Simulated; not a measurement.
# LiF (Griceite, Fm-3m) under uniaxial strain along [001], part 2 of 2

Wanted: the shifts of the zone-centre modes of LiF (Griceite, Fm-3m) with strain.

DFT PBE, scalar-relativistic, plane waves, PAW; PAW set soft_1.

So far, highest optical mode at the zone centre (no LO-TO term) (cm⁻¹): step 4 (zone-centre response at rest) 266; step 6 (strain 4 %) 298.

### 7. A member of the series: uniaxial strain of -4 % along [001] (continued)

The steps of the relaxation:

```
step  energy less that of the first step (eV)  largest force component (eV/Å)  pressure (GPa)  volume (Å³)
   1                                   0.0000                          0.0000            1.86        16.46
   2                                   0.0000                          0.0000            1.74        16.49
   3                                   0.0001                          0.0000            1.39        16.57
  4*                                  -0.0002                          0.0000            1.42        16.57
   5                                  -0.0002                          0.0000            1.38        16.58
  6*                                  -0.0002                          0.0000            1.38        16.58
```

Relaxation steps marked * repeat the geometry before them on a plane-wave basis chosen anew for their cell, so energy and pressure can jump there.

The run keeps the 16 symmetry operations that it works with, so distortions that break them were not tested.

```csv
"conventional cell, symmetrised",before,after,change
a (Å),2.904,2.914,+0.4 %
b (Å),2.904,2.914,+0.4 %
c (Å),3.905,3.905,-0.0 %
volume (Å³/atom),8.23,8.29,+0.7 %
```

The relaxed structure:

```xyz
2
Lattice="0.0000 2.0608 1.9523 2.0608 0.0000 1.9523 2.0608 2.0608 0.0000" Properties=species:S:1:pos:R:3 pbc="T T T"
Li    0.0000    0.0000    0.0000
F     2.0608    2.0608    1.9523
```

Numbers from this step:

```
pressure          : 1.383 GPa
gap on the k-mesh : 8.910 eV
volume per atom   : 8.291 Å³
```

The forces vanish by symmetry.

The cell grew by 0.7 % in volume.

### 8. Zone-centre modes of the member: uniaxial strain of -4 % along [001]

The zone-centre modes follow for uniaxial strain of -4 % along [001], with the response to a field.

input.yaml reads:

```yaml
crystal:
  lattice:
    - [0.0, 2.060843862, 1.9522643992]
    - [2.060843862, 0.0, 1.9522643992]
    - [2.060843862, 2.060843862, 0.0]
  atoms:
    - { symbol: Li, position: [0.0, 0.0, 0.0] }
    - { symbol: F, position: [0.5, 0.5, 0.5] }
kpoints:
  mp_grid: { grid: [12, 12, 12] }
hamiltonian:
  xc: pbe
  pseudopotentials: { kind: paw, paw: { folder: soft_1 } }
scf:
  occupations: { method: fixed }
output:
  eigenvalues: true
phonons:
  method: dfpt
  dielectric: true
  rigid_motions: translations
```

The run is started by

```console
dft run input.yaml --threads 4 --pin off --max-ram 10240MiB --backend cpu --events-out ev --progress --plain --runs-dir out
```

Elapsed: 12 s, on 4 threads of Intel Xeon at 2.70GHz, shared host; peak memory 0.53 GiB; 40 s of CPU time.

This step gave:

```yaml
sum_rule_residual_before_enforcement: 3.58e-5 eV/Å²
miss_of_the_charge_sum_rule: 2.05e-5 e
highest_optical_mode_at_the_zone_centre_no_lo_to_term: 388.1 cm⁻¹
lowest_optical_zone_centre_mode: 218.6 cm⁻¹
mean_high_frequency_dielectric_constant: 2.051
largest_born_charge_third_of_the_trace: 1.052 e
mean_static_dielectric_constant: 12.47
top_of_the_zone_centre_spectrum_with_the_field: 685.0 cm⁻¹
```

Without the LO-TO term. Patterns of degenerate modes are one choice out of their space. Modes at Γ, with each element's share of the kinetic energy:

| mode | frequency (cm⁻¹) | symmetry | Li % | F % |
| --- | --- | --- | --- | --- |
| 1 | 0.0 | acoustic | 27 | 73 |
| 2 | 0.0 | acoustic | 27 | 73 |
| 3 | 0.0 | acoustic | 27 | 73 |
| 4 | 218.6 | Eu | 73 | 27 |
| 5 | 218.6 | Eu | 73 | 27 |
| 6 | 388.1 | A2u | 73 | 27 |

Displacements in mode 5 (218.6 cm⁻¹), the largest set to 1:
```
Li1  0.00  1.00  0.00
F2   0.00 -0.37  0.00
```

Displacements in mode 6 (388.1 cm⁻¹), the largest set to 1:
```
Li1  0.00  0.00  1.00
F2   0.00  0.00 -0.37
```

Transverse modes. Lines of the infrared spectrum (strongest = 100):

```
position (cm⁻¹)  label  relative intensity
            219     Eu                 100
            388    A2u                  50
```

Without the LO-TO term the lowest optical mode is real, 219 cm⁻¹, and the highest lies at 388.1 cm⁻¹.

Between step 4 and this run (strain -4 %) the value for the highest optical mode at the zone centre (no LO-TO term) moves from 266 cm⁻¹ to 388 cm⁻¹ (+46 %).

### 9. The series together

The members are set side by side, also those not shown above.

Stress is positive in compression; energies are extrapolated to zero smearing, and E0 is that at rest; the axis is the direction of the strain; the edges not held and the atoms are relaxed in each cell. State of the crystal along the series:

| strain (%) | stress along the axis (GPa) | free strain along [100] (%) | free strain along [010] (%) | E - E0 (meV/atom) | gap on mesh (eV) | ε∞ along the axis | ε∞ across the axis, mean | ε0 along the axis | ε0 across the axis, mean | largest Born charge in size, a third of the trace (e) | top mode with the field, highest of q along x, y and z (cm⁻¹) |
| --- | --- | --- | --- | --- | --- | --- | --- | --- | --- | --- | --- |
| -4 | 4.137 | 1.339 | 1.339 | 4.084 | 8.91 | 2.033 | 2.061 | 6.332 | 15.54 | 1.052 | 685 |
| -3 | 2.916 | 0.9758 | 0.9758 | 2.198 | 8.899 | 2.037 | 2.058 | 7.124 | 13.97 | 1.052 | 666.5 |
| -2 | 1.829 | 0.6318 | 0.6318 | 0.9421 | 8.883 | 2.041 | 2.055 | 8.12 | 12.78 | 1.053 | 649.3 |
| -1 | 0.861 | 0.3065 | 0.3065 | 0.2369 | 8.864 | 2.045 | 2.052 | 9.402 | 11.85 | 1.053 | 633.3 |
| 0 | 0.002529 | 0 | 0 | 0 | 8.841 | 2.048 | 2.048 | 11.1 | 11.1 | 1.054 | 618.6 |
| 1 | -0.7578 | -0.2891 | -0.2891 | 0.2047 | 8.786 | 2.051 | 2.045 | 13.42 | 10.48 | 1.054 | 622.3 |
| 2 | -1.426 | -0.5658 | -0.5658 | 0.7914 | 8.732 | 2.054 | 2.041 | 16.78 | 9.962 | 1.054 | 625.8 |
| 3 | -2.009 | -0.828 | -0.828 | 1.672 | 8.678 | 2.056 | 2.038 | 21.98 | 9.519 | 1.055 | 629.1 |
| 4 | -2.519 | -1.077 | -1.077 | 2.841 | 8.624 | 2.058 | 2.034 | 31.05 | 9.137 | 1.055 | 632.1 |

Without the LO-TO term; optical modes are counted from below at rest and tracked from member to member by their patterns, and modes that stay within 0.3 cm⁻¹ of each other stand once; labels, where given, are those at rest; the edges not held and the atoms are relaxed in each cell. Optical modes along the series:

| strain (%) | optical mode 1 T1u, singlet (cm⁻¹) | optical mode 2 T1u, doublet (cm⁻¹) |
| --- | --- | --- |
| -4 | 388.1 | 218.6 |
| -3 | 356.4 | 232.4 |
| -2 | 325.5 | 244.7 |
| -1 | 295.4 | 255.8 |
| 0 | 265.8 | 265.8 |
| 1 | 236.5 | 274.9 |
| 2 | 207.2 | 283.3 |
| 3 | 177.6 | 291.1 |
| 4 | 146.7 | 298.2 |

Value and slope at zero strain of a cubic (a lower polynomial where under five rows exist) through the rows within 2 % of rest. Slopes at rest:

```
                       mode  frequency (cm⁻¹)  shift per percent of strain (cm⁻¹)  shift per GPa of compressive stress (cm⁻¹)
optical mode 1 T1u, singlet             265.8                               -29.4                                       36.38
optical mode 2 T1u, doublet             265.8                                9.52                                      -11.79
```

### 10. Outcome

```json
{"members": "9", "highest optical mode at the zone centre (no LO-TO term), at rest": "265.8 cm⁻¹", "Young’s modulus along [001]": "80.8 GPa", "optical mode 1 T1u, singlet, shift per percent": "-29.40 cm⁻¹", "optical mode 2 T1u, doublet, shift per percent": "9.52 cm⁻¹"}
```

What this shows: The stress changes by 0.81 GPa for each percent, a Young’s modulus of 81 GPa along [001]. For each percent the free edge responds with -0.30 %. The strain lowers the symmetry: the level at 265.8 cm⁻¹ splits, into 388.1 and 218.6 cm⁻¹ at -4 %. The fastest shift in the table of slopes is -29.4 cm⁻¹ for each percent (optical mode 1 T1u, singlet), or 36.4 cm⁻¹ for each GPa of compressive stress. For small strain, the measured shift of a line that Raman or infrared light can see, divided by its slope, estimates the stress, if the state of stress is of this kind. For infrared-active modes these slopes hold for the transverse lines; longitudinal ones carry the field and shift otherwise. These are harmonic frequencies at zero temperature: anharmonic shifts, linewidths and thermal expansion are left out. Only the zone centre was solved, so an instability at another wavevector cannot show here.

[Logs are printed without paths, hosts, clocks, repeated set-up lines and the standing remarks that a program may print on its own settings, such as how far it seeks lower states.]

[Hosts, paths, dates, database ids (printed as entryN), source tags and the programs' standing remarks are cut or masked in the printed files.]
